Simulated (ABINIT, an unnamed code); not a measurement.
CO2 (P4_2/mnm), treated twice.

```xyz
6
Lattice="4.2272 0.0000 0.0000 0.0000 4.2272 0.0000 0.0000 0.0000 4.6878" Properties=species:S:1:pos:R:3 pbc="T T T"
C     2.1136    2.1136    2.3439
C     0.0000    0.0000    0.0000
O     1.2886    2.9386    2.3439
O     2.9386    1.2886    2.3439
O     0.8250    0.8250    0.0000
O     3.4022    3.4022    0.0000
```

The cell and positions are those that the Materials Project relaxed with its own functionals (PBE, PBE+U or r2SCAN), kept fixed.

The first (ABINIT, G0W0 on LDA, norm-conserving files, 2×2×2 mesh, 71 bands, screening to 114.3 eV, Godby-Needs plasmon pole) moved the gap on the mesh from 6.32 eV to 10.14 eV.

**Question.** What gap does the second give (unnamed code, G0W0 on LDA, PAW, 2×2×2 mesh, 71 bands, screening to 114.29 eV, contour deformation)?

9.98 eV, that is −0.16 eV from the first. The starting gaps already differ by −0.03 eV, and the corrections by −0.12 eV.

In the G0W0 run levels were corrected at 2 k points alone, so a gap called «on the mesh» is the least over those, and an edge elsewhere would be missed.

Mesh or cutoff lie under what a gap needs, so these runs test behaviour and cost; their gaps are not to be quoted.

Measured cost of this study's runs, whether or not they are used above (LDA, CO2, 6 atoms), on shared hosts:

| program | run | k-mesh | cutoff | bands | empty bands | screening cutoff | frequencies | hardware | wall time |
| --- | --- | --- | --- | --- | --- | --- | --- | --- | --- |
| unnamed code | G0W0 | 2×2×2 | 420 eV | – | 55 | 114.3 eV | contour deformation | 4 threads of Arm Neoverse V2 | 1.4 s |

Each time is that of one step. Some steps read the files of earlier runs, which need not all be listed here.

[Paths, hosts, dates, memory and timing lines, banners, echoed tables and standing remarks are left out of the program output.]

[Logs are printed without paths, hosts, clocks, repeated set-up lines and the standing remarks that a program may print on its own settings, such as how far it seeks lower states.]

[Runs of the session that timed out or met a known fault of the program may be left out.]

[Hosts, paths, dates, database ids (printed as entryN), source tags and the programs' standing remarks are cut or masked in the printed files.]

[G0W0 gaps are taken among the corrected bands and points alone; a level outside them can change the order at an edge.]

[Where the unnamed code stands beside ABINIT at settings called matched, ABINIT's density can come from a denser mesh and the files from another edition; pairs whose starting gaps differed by over 0.03 eV were left out, so agreement reads better than it is.]
